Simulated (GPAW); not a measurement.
# Near-edge structure at the Al K edge of AlP (F-43m), part 3 of 3

Aim: the dependence of the Al K near-edge features of AlP (F-43m) on volume.

GPAW 26.7.0; X-ray absorption from dipole matrix elements to empty bands, plane-wave PAW LDA.

So far. Step 4 (Spectrum with FCH, Al atom 2): The hole costs E(hole) − E(ground) = 1558.83 eV, and the lowest empty level of the hole cell on the spectrum's mesh lies at 5.48 eV, which puts the zero at 1564.31 eV. One term is added: -13.88 eV, since the hole is spin-paired here and a spin-polarised one costs that much less in the free atom (computed apart). The photon energy is then 1550.43 eV. The tabulated edge of the element is 1559 eV.

The database entry behind the starting cell differs from later determinations by our own check (0.1 to 0.3 % short, probably kX units), so it need not match the best structure at ambient conditions.

## (8) Spectrum with FCH, Al atom 2

Shorter bonds are expected to push antibonding states and scattering resonances up, and longer ones down; the cell is scaled to test that.

Changed against the first core-hole run: volume scale from 1 to 0.97.

xas.py

```python
import numpy as np
from ase import Atoms
from ase.parallel import parprint, paropen
from gpaw import GPAW, PW, FermiDirac, Mixer, MixerDif, setup_paths
from gpaw.test import gen
setup_paths.insert(0, '.')
gen('Al', name='fch1s', xcname='LDA', corehole=(1, 0, 1), write_xml=True)
from gpaw.mpi import world
world.barrier()

atoms = Atoms('P4Al4',
    cell=[[0, -5.39593563, 0],
     [-5.39593563, 0, 0],
     [0, 0, -5.39593563]],
    scaled_positions=[[0.25, 0.25, 0.25],
     [0.75, 0.25, 0.75],
     [0.25, 0.75, 0.75],
     [0.75, 0.75, 0.25],
     [0, 0, 0],
     [0.5, 0, 0.5],
     [0, 0.5, 0.5],
     [0.5, 0.5, 0]],
    pbc=True)
atoms.calc = calc = GPAW(legacy_gpaw=True, mode=PW(430, force_complex_dtype=True), xc='LDA', setups={4: 'fch1s'},
    kpts={'size': (3, 3, 3), 'gamma': True}, occupations=FermiDirac(0.02),
    charge=0, mixer=Mixer(0.1, 5, 50), maxiter=150,
    convergence={'density': 0.0001, 'eigenstates': 1e-6}, txt='scf.txt')
energy = atoms.get_potential_energy() + calc.get_reference_energy()
ef = calc.get_fermi_level()
out = dict(energy=energy, fermi=ef, forces=atoms.get_forces().tolist())
parprint(f'all-electron energy {energy:.4f} eV, Fermi level {ef:.4f} eV')
ev = np.array([[calc.get_eigenvalues(k, s) for k in range(len(calc.get_ibz_k_points()))] for s in range(calc.get_number_of_spins())])
out['homo'], out['lumo'], out['counts'] = ev[ev < ef].max(), ev[ev > ef].min(), sorted(set((ev < ef).sum((0, 2)).tolist()))
out['filled'] = (ev[:, 0] < ef).sum(1).tolist()

from ase.units import Ha
from gpaw.xas import dipole_matrix_elements
nb = int(calc.get_number_of_electrons() / 2) + 96
top, nb = nb, nb + 8 + nb // 12
nscf = calc.fixed_density(kpts={'size': (5, 5, 5), 'gamma': True}, nbands=nb,
    convergence={'bands': top, 'eigenstates': 5e-3}, maxiter=60, txt='nscf.txt')
cell = atoms.cell.array
ops = [cell.T @ U.T @ np.linalg.inv(cell.T) for U in nscf.wfs.kd.symmetry.op_scc]
filled = [16]  # bands filled in the ground state, by spin
E = np.arange(-6, 34, 0.1)
fwhm = np.interp(E, [4, 25], [0.9, 3.5])
Y, X, zero, highest = 0, 0, 1e9, 1e9
for spin in range(nscf.get_number_of_spins()):
    wfs = nscf.wfs
    mine = wfs.bd.get_slice()  # this rank's bands
    A = dipole_matrix_elements(wfs.setups[4])
    eps = np.zeros((wfs.kd.nibzkpts, nb))
    d = np.zeros((3, A.shape[1], wfs.kd.nibzkpts, nb), complex)
    for kpt in wfs.kpt_u:
        if kpt.s == spin and 4 in kpt.P_ani:
            eps[kpt.k, mine] = kpt.eps_n * Ha
            d[:, :, kpt.k, mine] = (kpt.weight * wfs.nspins / 2) ** 0.5 * np.inner(A, kpt.P_ani[4])
    world.sum(eps)
    world.sum(d)
    T = np.einsum('amkn,bmkn->abkn', d, d.conj()).real
    T = sum(np.einsum('ai,ijkn,bj->abkn', R, T, R) for R in ops) / len(ops)
    empty = np.ones_like(eps, bool) & (np.arange(nb) >= filled[spin])
    zero, highest = min(zero, eps[empty].min()), min(highest, eps[:, top - 1].min())
    lines = [(eps, T, empty)] if spin == 0 else lines + [(eps, T, empty)]
for eps, T, empty in lines:
    f = np.einsum('aakn->akn', T).reshape(3, -1)
    x = eps.ravel() - zero
    w = np.interp(x, E, fwhm) / 2.35482
    g = np.exp(-0.5 * ((E[:, None] - x) / w) ** 2) / (w * (2 * np.pi) ** 0.5)
    Y = Y + (f * empty.ravel()) @ g.T
    X = X + (f * ~empty.ravel()) @ g.T
out.update(E=E.round(2).tolist(), xas=Y.tolist(), xes=X.tolist(), zero=zero, valid=highest - zero, nk=len(eps), nb=nb)
for i in range(0, len(E), 10):
    parprint(f'{E[i]:7.2f}', *(f'{v:10.3e}' for v in Y[:, i]))
import json
with paropen('out.json', 'w') as f:
    json.dump(out, f)
```

Command:

```console
OMP_NUM_THREADS=1 mpirun -n 4 gpaw python xas.py
```

Numbers of over 12 decimals in the logs are rounded to 6 here.

The log of the run:

```text
Input parameters:
  convergence: {density: 0.0001,
                eigenstates: 1e-06}
  kpts: {gamma: True,
         size: (3, 3, 3)}
  maxiter: 150
  mixer: {backend: pulay,
          beta: 0.1,
          method: separate,
          nmaxold: 5,
          weight: 50}
  mode: {ecut: 430.0,
         force_complex_dtype: True,
         name: pw}
  occupations: {fixmagmom: False,
                name: fermi-dirac,
[...]
*p    :     0.562239
*d    :     0.000000
--------------------------------

Diagonalizing with gridspacing h=0.050

state   all-electron     PAW
-------------------------------
3s:      -0.683483    -0.683641
3p:      -0.437761    -0.437937
*d:                   -0.137096
*f:                   -0.021062
-------------------------------
all-electron energy -61891.1361 eV, Fermi level 4.8267 eV
[...]
32.00  4.547e-06  4.547e-06  4.547e-06
  33.00  4.307e-06  4.307e-06  4.307e-06
[key lines of the parts left out:]
Converged after 17 iterations.
Dipole moment: (0.000000, 0.000000, 0.000000) |e|*Ang
Free energy:    -60.066269
Fermi level: 4.82673
```

Wall time 22 s (4 MPI ranks of Arm Neoverse V1, shared host); peak memory 0.23 GiB.

| E (eV) | first run | this run |
| --- | --- | --- |
| -2.0 | 0.00 | 0.00 |
| -1.0 | 0.00 | 0.00 |
| 0.0 | 0.17 | 0.17 |
| 1.0 | 1.00 | 0.97 |
| 2.0 | 1.31 | 1.25 |
| 3.0 | 2.24 | 2.11 |
| 4.0 | 1.55 | 1.58 |
| 5.0 | 0.79 | 0.79 |
| 6.0 | 0.77 | 0.79 |
| 7.0 | 0.90 | 0.82 |
| 8.0 | 0.84 | 0.90 |
| 9.0 | 0.87 | 0.83 |
| 10.0 | 0.96 | 0.96 |
| 11.0 | 0.98 | 0.97 |
| 12.0 | 1.04 | 1.02 |
| 13.0 | 1.04 | 1.07 |
| 14.0 | 0.92 | 0.99 |
| 15.0 | 0.86 | 0.90 |
| 16.0 | 0.86 | 0.89 |
| 17.0 | 0.86 | 0.87 |
| 18.0 | 0.87 | 0.88 |
| 19.0 | 0.83 | 0.86 |
| 20.0 | 0.76 | 0.79 |
| 21.0 | 0.72 | 0.74 |
| 22.0 | 0.68 | 0.69 |
| 23.0 | 0.66 | 0.66 |
| 24.0 | 0.68 | 0.66 |
| 25.0 | 0.72 | 0.71 |
| 26.0 | 0.74 | 0.75 |
| 27.0 | 0.74 | 0.75 |
| 28.0 | 0.73 | 0.74 |
| 29.0 | 0.71 | 0.73 |

The scaled spectrum changes by 4 % r.m.s. The highest intensity below 16 eV goes from 3.2 eV (2.28) to 3.3 eV (2.20).

The photon energy of the zero moves by -0.07 eV.

## (9) Reference energy of the supercell

The cell changes for the next run, so it gets a reference energy of its own.

The cell differs from the one that the last finished run ended in (a 5.396 → 5.505 Å, b 5.396 → 5.505 Å, c 5.396 → 5.505 Å).

scf.py

```python
import numpy as np
from ase import Atoms
from ase.parallel import parprint, paropen
from gpaw import GPAW, PW, FermiDirac, Mixer, MixerDif, setup_paths
from gpaw.test import gen
setup_paths.insert(0, '.')
gen('Al', name='nch1s', xcname='LDA', corehole=(1, 0, 0), write_xml=True)
from gpaw.mpi import world
world.barrier()

atoms = Atoms('P4Al4',
    cell=[[0, -5.50497381, 0],
     [-5.50497381, 0, 0],
     [0, 0, -5.50497381]],
    scaled_positions=[[0.25, 0.25, 0.25],
     [0.75, 0.25, 0.75],
     [0.25, 0.75, 0.75],
     [0.75, 0.75, 0.25],
     [0, 0, 0],
     [0.5, 0, 0.5],
     [0, 0.5, 0.5],
     [0.5, 0.5, 0]],
    pbc=True)
atoms.calc = calc = GPAW(legacy_gpaw=True, mode=PW(430, force_complex_dtype=True), xc='LDA', setups={4: 'nch1s'},
    kpts={'size': (3, 3, 3), 'gamma': True}, occupations=FermiDirac(0.02),
    charge=0, mixer=Mixer(0.1, 5, 50), maxiter=150,
    convergence={'density': 0.0001, 'eigenstates': 1e-6}, txt='scf.txt')
energy = atoms.get_potential_energy() + calc.get_reference_energy()
ef = calc.get_fermi_level()
out = dict(energy=energy, fermi=ef, forces=atoms.get_forces().tolist())
parprint(f'all-electron energy {energy:.4f} eV, Fermi level {ef:.4f} eV')
ev = np.array([[calc.get_eigenvalues(k, s) for k in range(len(calc.get_ibz_k_points()))] for s in range(calc.get_number_of_spins())])
out['homo'], out['lumo'], out['counts'] = ev[ev < ef].max(), ev[ev > ef].min(), sorted(set((ev < ef).sum((0, 2)).tolist()))
out['filled'] = (ev[:, 0] < ef).sum(1).tolist()
import json
with paropen('out.json', 'w') as f:
    json.dump(out, f)
```

Command:

```console
OMP_NUM_THREADS=1 mpirun -n 4 gpaw python scf.py
```

The log of the run:

```text
Input parameters:
  convergence: {density: 0.0001,
                eigenstates: 1e-06}
  kpts: {gamma: True,
         size: (3, 3, 3)}
  maxiter: 150
  mixer: {backend: pulay,
          beta: 0.1,
          method: separate,
          nmaxold: 5,
          weight: 50}
  mode: {ecut: 430.0,
         force_complex_dtype: True,
         name: pw}
  occupations: {fixmagmom: False,
                name: fermi-dirac,
[...]
--------------------------------
3s(2) :    -0.287726     1.053448
*s    :     0.712274
3p(1) :    -0.102289     0.999482
*p    :     0.897711
*d    :     0.000000
--------------------------------

Diagonalizing with gridspacing h=0.050

state   all-electron     PAW
-------------------------------
3s:      -0.287726    -0.287811
3p:      -0.102289    -0.102345
*d:                    0.027274
*f:                    0.064816
-------------------------------
all-electron energy -63449.5664 eV, Fermi level 4.3479 eV
[key lines of the parts left out:]
Converged after 12 iterations.
Dipole moment: (-0.000000, -0.000000, -0.000000) |e|*Ang
Free energy:    -45.457895
Fermi level: 4.34789
```

The job ended after 4.6 s (4 MPI ranks; peak memory 0.2 GiB).

Reference energy: -63449.566 eV with the cores included.

## (10) Spectrum with FCH, Al atom 2

Shorter bonds are expected to push antibonding states and scattering resonances up, and longer ones down; the cell is scaled to test that.

Changed against the first core-hole run: volume scale from 1 to 1.03.

xas.py: that of step 8 with these lines changed.

```diff
@@ -11,5 +11,5 @@
 atoms = Atoms('P4Al4',
-    cell=[[0, -5.39593563, 0],
-     [-5.39593563, 0, 0],
-     [0, 0, -5.39593563]],
+    cell=[[0, -5.50497381, 0],
+     [-5.50497381, 0, 0],
+     [0, 0, -5.50497381]],
     scaled_positions=[[0.25, 0.25, 0.25],
@@ -37,3 +37,3 @@
 from gpaw.xas import dipole_matrix_elements
-nb = int(calc.get_number_of_electrons() / 2) + 96
+nb = int(calc.get_number_of_electrons() / 2) + 102
 top, nb = nb, nb + 8 + nb // 12
```

Command:

```console
OMP_NUM_THREADS=1 mpirun -n 4 gpaw python xas.py
```

The log of the run:

```text
Input parameters:
  convergence: {density: 0.0001,
                eigenstates: 1e-06}
  kpts: {gamma: True,
         size: (3, 3, 3)}
  maxiter: 150
  mixer: {backend: pulay,
          beta: 0.1,
          method: separate,
          nmaxold: 5,
          weight: 50}
  mode: {ecut: 430.0,
         force_complex_dtype: True,
         name: pw}
  occupations: {fixmagmom: False,
                name: fermi-dirac,
[...]
*p    :     0.562239
*d    :     0.000000
--------------------------------

Diagonalizing with gridspacing h=0.050

state   all-electron     PAW
-------------------------------
3s:      -0.683483    -0.683641
3p:      -0.437761    -0.437937
*d:                   -0.137096
*f:                   -0.021062
-------------------------------
all-electron energy -61890.3939 eV, Fermi level 4.2992 eV
[...]
32.00  4.380e-06  4.380e-06  4.380e-06
  33.00  4.312e-06  4.312e-06  4.312e-06
[key lines of the parts left out:]
Converged after 15 iterations.
Dipole moment: (-0.000000, -0.000000, -0.000000) |e|*Ang
Free energy:    -59.324104
Fermi level: 4.29921
```

Run time: 23 s. Hardware: 4 MPI ranks; peak memory 0.23 GiB; 93 s of CPU time.

| E (eV) | first run | this run |
| --- | --- | --- |
| -2.0 | 0.00 | 0.00 |
| -1.0 | 0.00 | 0.00 |
| 0.0 | 0.17 | 0.16 |
| 1.0 | 1.00 | 1.02 |
| 2.0 | 1.31 | 1.35 |
| 3.0 | 2.24 | 2.35 |
| 4.0 | 1.55 | 1.55 |
| 5.0 | 0.79 | 0.80 |
| 6.0 | 0.77 | 0.77 |
| 7.0 | 0.90 | 0.95 |
| 8.0 | 0.84 | 0.80 |
| 9.0 | 0.87 | 0.89 |
| 10.0 | 0.96 | 0.97 |
| 11.0 | 0.98 | 1.00 |
| 12.0 | 1.04 | 1.05 |
| 13.0 | 1.04 | 1.00 |
| 14.0 | 0.92 | 0.86 |
| 15.0 | 0.86 | 0.83 |
| 16.0 | 0.86 | 0.84 |
| 17.0 | 0.86 | 0.85 |
| 18.0 | 0.87 | 0.86 |
| 19.0 | 0.83 | 0.80 |
| 20.0 | 0.76 | 0.74 |
| 21.0 | 0.72 | 0.71 |
| 22.0 | 0.68 | 0.67 |
| 23.0 | 0.66 | 0.67 |
| 24.0 | 0.68 | 0.70 |
| 25.0 | 0.72 | 0.73 |
| 26.0 | 0.74 | 0.73 |
| 27.0 | 0.74 | 0.73 |
| 28.0 | 0.73 | 0.72 |
| 29.0 | 0.71 | 0.68 |

Against the first run the r.m.s. difference is 3 %. The highest intensity below 16 eV goes from 3.2 eV (2.28) to 3.1 eV (2.37).

The photon energy of the zero moves by +0.05 eV.

## (11) Reference energy of the supercell

The cell changes for the next run, so it gets a reference energy of its own.

The cell differs from the one that the last finished run ended in (a 5.505 → 5.558 Å, b 5.505 → 5.558 Å, c 5.505 → 5.558 Å).

scf.py: that of step 9 with these lines changed.

```diff
@@ -11,5 +11,5 @@
 atoms = Atoms('P4Al4',
-    cell=[[0, -5.50497381, 0],
-     [-5.50497381, 0, 0],
-     [0, 0, -5.50497381]],
+    cell=[[0, -5.5579095, 0],
+     [-5.5579095, 0, 0],
+     [0, 0, -5.5579095]],
     scaled_positions=[[0.25, 0.25, 0.25],
```

Command:

```console
OMP_NUM_THREADS=1 mpirun -n 4 gpaw python scf.py
```

The log of the run:

```text
Input parameters:
  convergence: {density: 0.0001,
                eigenstates: 1e-06}
  kpts: {gamma: True,
         size: (3, 3, 3)}
  maxiter: 150
  mixer: {backend: pulay,
          beta: 0.1,
          method: separate,
          nmaxold: 5,
          weight: 50}
  mode: {ecut: 430.0,
         force_complex_dtype: True,
         name: pw}
  occupations: {fixmagmom: False,
                name: fermi-dirac,
[...]
--------------------------------
3s(2) :    -0.287726     1.053448
*s    :     0.712274
3p(1) :    -0.102289     0.999482
*p    :     0.897711
*d    :     0.000000
--------------------------------

Diagonalizing with gridspacing h=0.050

state   all-electron     PAW
-------------------------------
3s:      -0.287726    -0.287811
3p:      -0.102289    -0.102345
*d:                    0.027274
*f:                    0.064816
-------------------------------
all-electron energy -63449.4409 eV, Fermi level 4.1190 eV
[key lines of the parts left out:]
Converged after 12 iterations.
Dipole moment: (0.000000, 0.000000, 0.000000) |e|*Ang
Free energy:    -45.332445
Fermi level: 4.11903
```

Run time: 4.6 s. Hardware: 4 MPI ranks; peak memory 0.2 GiB; 18 s of CPU time.

Reference energy: -63449.441 eV with the cores included.

## (12) Spectrum with FCH, Al atom 2

Shorter bonds are expected to push antibonding states and scattering resonances up, and longer ones down; the cell is scaled to test that.

Changed against the first core-hole run: volume scale from 1 to 1.06.

xas.py: that of step 10 with these lines changed.

```diff
@@ -11,5 +11,5 @@
 atoms = Atoms('P4Al4',
-    cell=[[0, -5.50497381, 0],
-     [-5.50497381, 0, 0],
-     [0, 0, -5.50497381]],
+    cell=[[0, -5.5579095, 0],
+     [-5.5579095, 0, 0],
+     [0, 0, -5.5579095]],
     scaled_positions=[[0.25, 0.25, 0.25],
@@ -37,3 +37,3 @@
 from gpaw.xas import dipole_matrix_elements
-nb = int(calc.get_number_of_electrons() / 2) + 102
+nb = int(calc.get_number_of_electrons() / 2) + 105
 top, nb = nb, nb + 8 + nb // 12
```

Command:

```console
OMP_NUM_THREADS=1 mpirun -n 4 gpaw python xas.py
```

The log of the run:

```text
Input parameters:
  convergence: {density: 0.0001,
                eigenstates: 1e-06}
  kpts: {gamma: True,
         size: (3, 3, 3)}
  maxiter: 150
  mixer: {backend: pulay,
          beta: 0.1,
          method: separate,
          nmaxold: 5,
          weight: 50}
  mode: {ecut: 430.0,
         force_complex_dtype: True,
         name: pw}
  occupations: {fixmagmom: False,
                name: fermi-dirac,
[...]
*p    :     0.562239
*d    :     0.000000
--------------------------------

Diagonalizing with gridspacing h=0.050

state   all-electron     PAW
-------------------------------
3s:      -0.683483    -0.683641
3p:      -0.437761    -0.437937
*d:                   -0.137096
*f:                   -0.021062
-------------------------------
all-electron energy -61889.9421 eV, Fermi level 4.0591 eV
[...]
32.00  4.370e-06  4.370e-06  4.370e-06
  33.00  4.291e-06  4.291e-06  4.291e-06
[key lines of the parts left out:]
Converged after 18 iterations.
Dipole moment: (0.000000, 0.000000, 0.000000) |e|*Ang
Free energy:    -58.872264
Fermi level: 4.05905
```

Run time: 25 s. Hardware: 4 MPI ranks; peak memory 0.24 GiB.

| E (eV) | first run | this run |
| --- | --- | --- |
| -2.0 | 0.00 | 0.00 |
| -1.0 | 0.00 | 0.00 |
| 0.0 | 0.17 | 0.15 |
| 1.0 | 1.00 | 1.02 |
| 2.0 | 1.31 | 1.38 |
| 3.0 | 2.24 | 2.45 |
| 4.0 | 1.55 | 1.57 |
| 5.0 | 0.79 | 0.81 |
| 6.0 | 0.77 | 0.77 |
| 7.0 | 0.90 | 0.98 |
| 8.0 | 0.84 | 0.78 |
| 9.0 | 0.87 | 0.91 |
| 10.0 | 0.96 | 0.98 |
| 11.0 | 0.98 | 1.01 |
| 12.0 | 1.04 | 1.05 |
| 13.0 | 1.04 | 0.95 |
| 14.0 | 0.92 | 0.82 |
| 15.0 | 0.86 | 0.81 |
| 16.0 | 0.86 | 0.82 |
| 17.0 | 0.86 | 0.85 |
| 18.0 | 0.87 | 0.84 |
| 19.0 | 0.83 | 0.78 |
| 20.0 | 0.76 | 0.73 |
| 21.0 | 0.72 | 0.70 |
| 22.0 | 0.68 | 0.67 |
| 23.0 | 0.66 | 0.68 |
| 24.0 | 0.68 | 0.71 |
| 25.0 | 0.72 | 0.72 |
| 26.0 | 0.74 | 0.72 |
| 27.0 | 0.74 | 0.72 |
| 28.0 | 0.73 | 0.70 |
| 29.0 | 0.71 | 0.65 |

The scaled spectrum changes by 6 % r.m.s. The highest intensity below 16 eV goes from 3.2 eV (2.28) to 3.1 eV (2.46).

The photon energy of the zero moves by +0.07 eV.

## (13) The volumes side by side

| volume | nearest distance (Å) | shift of the zero (eV) | maximum 1 (eV above own zero) | maximum 2 (eV above own zero) | maximum 3 (eV above own zero) | maximum 4 (eV above own zero) |
| --- | --- | --- | --- | --- | --- | --- |
| 0.94 | 2.312 | -0.22 | 3.4 | 5.8 | 7.8 | 13.4 |
| 0.97 | 2.337 | -0.07 | 3.3 | 5.6 | 7.6 | 13.0 |
| 1 | 2.360 | +0.00 | 3.2 | 5.6 | 7.4 | 12.6 |
| 1.03 | 2.384 | +0.05 | 3.1 | 5.5 | 7.2 | 12.3 |
| 1.06 | 2.407 | +0.07 | 3.1 | 5.5 | 7.1 | 12.0 |

The curves, each shifted by its zero's change so that they share one photon-energy axis, counted from the zero at V × 1:

| E (eV) | V × 0.94 | V × 0.97 | V × 1 | V × 1.03 | V × 1.06 |
| --- | --- | --- | --- | --- | --- |
| -2.0 | 0.00 | 0.00 | 0.00 | 0.00 | 0.00 |
| -1.0 | 0.00 | 0.00 | 0.00 | 0.00 | 0.00 |
| 0.0 | 0.25 | 0.21 | 0.17 | 0.14 | 0.12 |
| 1.0 | 0.99 | 1.00 | 1.00 | 0.98 | 0.96 |
| 2.0 | 1.33 | 1.31 | 1.31 | 1.32 | 1.34 |
| 3.0 | 2.08 | 2.15 | 2.24 | 2.32 | 2.41 |
| 4.0 | 1.44 | 1.49 | 1.55 | 1.60 | 1.65 |
| 5.0 | 0.79 | 0.79 | 0.79 | 0.80 | 0.81 |
| 6.0 | 0.77 | 0.77 | 0.77 | 0.78 | 0.79 |
| 7.0 | 0.80 | 0.85 | 0.90 | 0.94 | 0.96 |
| 8.0 | 0.92 | 0.88 | 0.84 | 0.81 | 0.79 |
| 9.0 | 0.82 | 0.84 | 0.87 | 0.88 | 0.90 |
| 10.0 | 0.96 | 0.96 | 0.96 | 0.97 | 0.98 |
| 11.0 | 0.96 | 0.97 | 0.98 | 1.00 | 1.01 |
| 12.0 | 1.01 | 1.02 | 1.04 | 1.05 | 1.05 |
| 13.0 | 1.07 | 1.06 | 1.04 | 1.01 | 0.96 |
| 14.0 | 1.03 | 0.98 | 0.92 | 0.87 | 0.82 |
| 15.0 | 0.94 | 0.89 | 0.86 | 0.83 | 0.80 |
| 16.0 | 0.92 | 0.89 | 0.86 | 0.84 | 0.82 |
| 17.0 | 0.90 | 0.87 | 0.86 | 0.85 | 0.84 |
| 18.0 | 0.90 | 0.88 | 0.87 | 0.86 | 0.85 |
| 19.0 | 0.89 | 0.86 | 0.83 | 0.81 | 0.78 |
| 20.0 | 0.82 | 0.79 | 0.76 | 0.75 | 0.73 |
| 21.0 | 0.76 | 0.74 | 0.72 | 0.71 | 0.70 |
| 22.0 | 0.71 | 0.69 | 0.68 | 0.67 | 0.67 |
| 23.0 | 0.66 | 0.66 | 0.66 | 0.67 | 0.68 |
| 24.0 | 0.65 | 0.66 | 0.68 | 0.70 | 0.71 |
| 25.0 | 0.69 | 0.71 | 0.72 | 0.73 | 0.72 |
| 26.0 | 0.75 | 0.75 | 0.74 | 0.73 | 0.72 |
| 27.0 | 0.77 | 0.75 | 0.74 | 0.73 | 0.72 |
| 28.0 | 0.76 | 0.74 | 0.73 | 0.72 | 0.71 |
| 29.0 | 0.75 | 0.73 | 0.71 | 0.68 | 0.66 |

## (14) Results

```yaml
absorber_and_edge: Al K, atom 2 of the ground-state input (counted from 1)
surroundings: 4 P at 2.36 Å (tetrahedral, site symmetry -43m)
highest_intensity_below_16_ev: 3.2 eV above the zero, height 2.28
photon_energy_of_the_zero_with_the_added_terms: 1550.4 eV (raw 1564.3 eV; LDA puts this hole about 7 eV below PBE, itself good to a few eV)
```

**Reading.** From V × 0.94 to V × 1.06 the nearest distance grows by 0.094 Å and the zero moves by +0.30 eV. Above their own zero, the maxima move from 3.4 to 3.1 eV, from 5.8 to 5.5 eV, from 7.8 to 7.1 eV and from 13.4 to 12.0 eV. The one highest in energy moves most, in the direction that the rule ΔE·R² ≈ constant for scattering resonances gives. The Al K edge of atom 2, with 4 P at 2.36 Å (tetrahedral, site symmetry -43m), has its highest intensity of the first 16 eV at 3.2 eV above the zero, near 1554 eV in photon energy (LDA puts this hole about 7 eV below PBE, itself good to a few eV), 2.3 times the mean level of the first 20 eV (Gaussian full width 0.9 eV up to 4 eV, rising linearly to 3.5 eV at 25 eV). The holes are only 5.5 Å apart, so the shape is probably not converged with cell size; no larger cell was run here. The mesh is coarse (0.23 Å⁻¹ between points), so small maxima may be mesh ripples. Lifetime broadening is put in by hand, and intensities beyond about 20 eV depend on it and on the partial waves; weight that the partial waves miss at high energy is lost. The structure is a published determination, not relaxed.

[Banner, clock and machine lines of the logs are left out without a mark of their own.]

[Logs are printed without paths, hosts, clocks, repeated set-up lines and the standing remarks that a program may print on its own settings, such as how far it seeks lower states.]

[Hosts, paths, dates, database ids (printed as entryN), source tags and the programs' standing remarks are cut or masked in the printed files.]

[Lists of maxima count a maximum above −3 eV only where it reaches 4 % of the highest in the window and stands out from its surroundings by 2 % of it (1.5 % where it reaches 55 %); shoulders and weaker maxima are passed over, and of the rest the first, up to two pre-edge ones and the few strongest are named.]
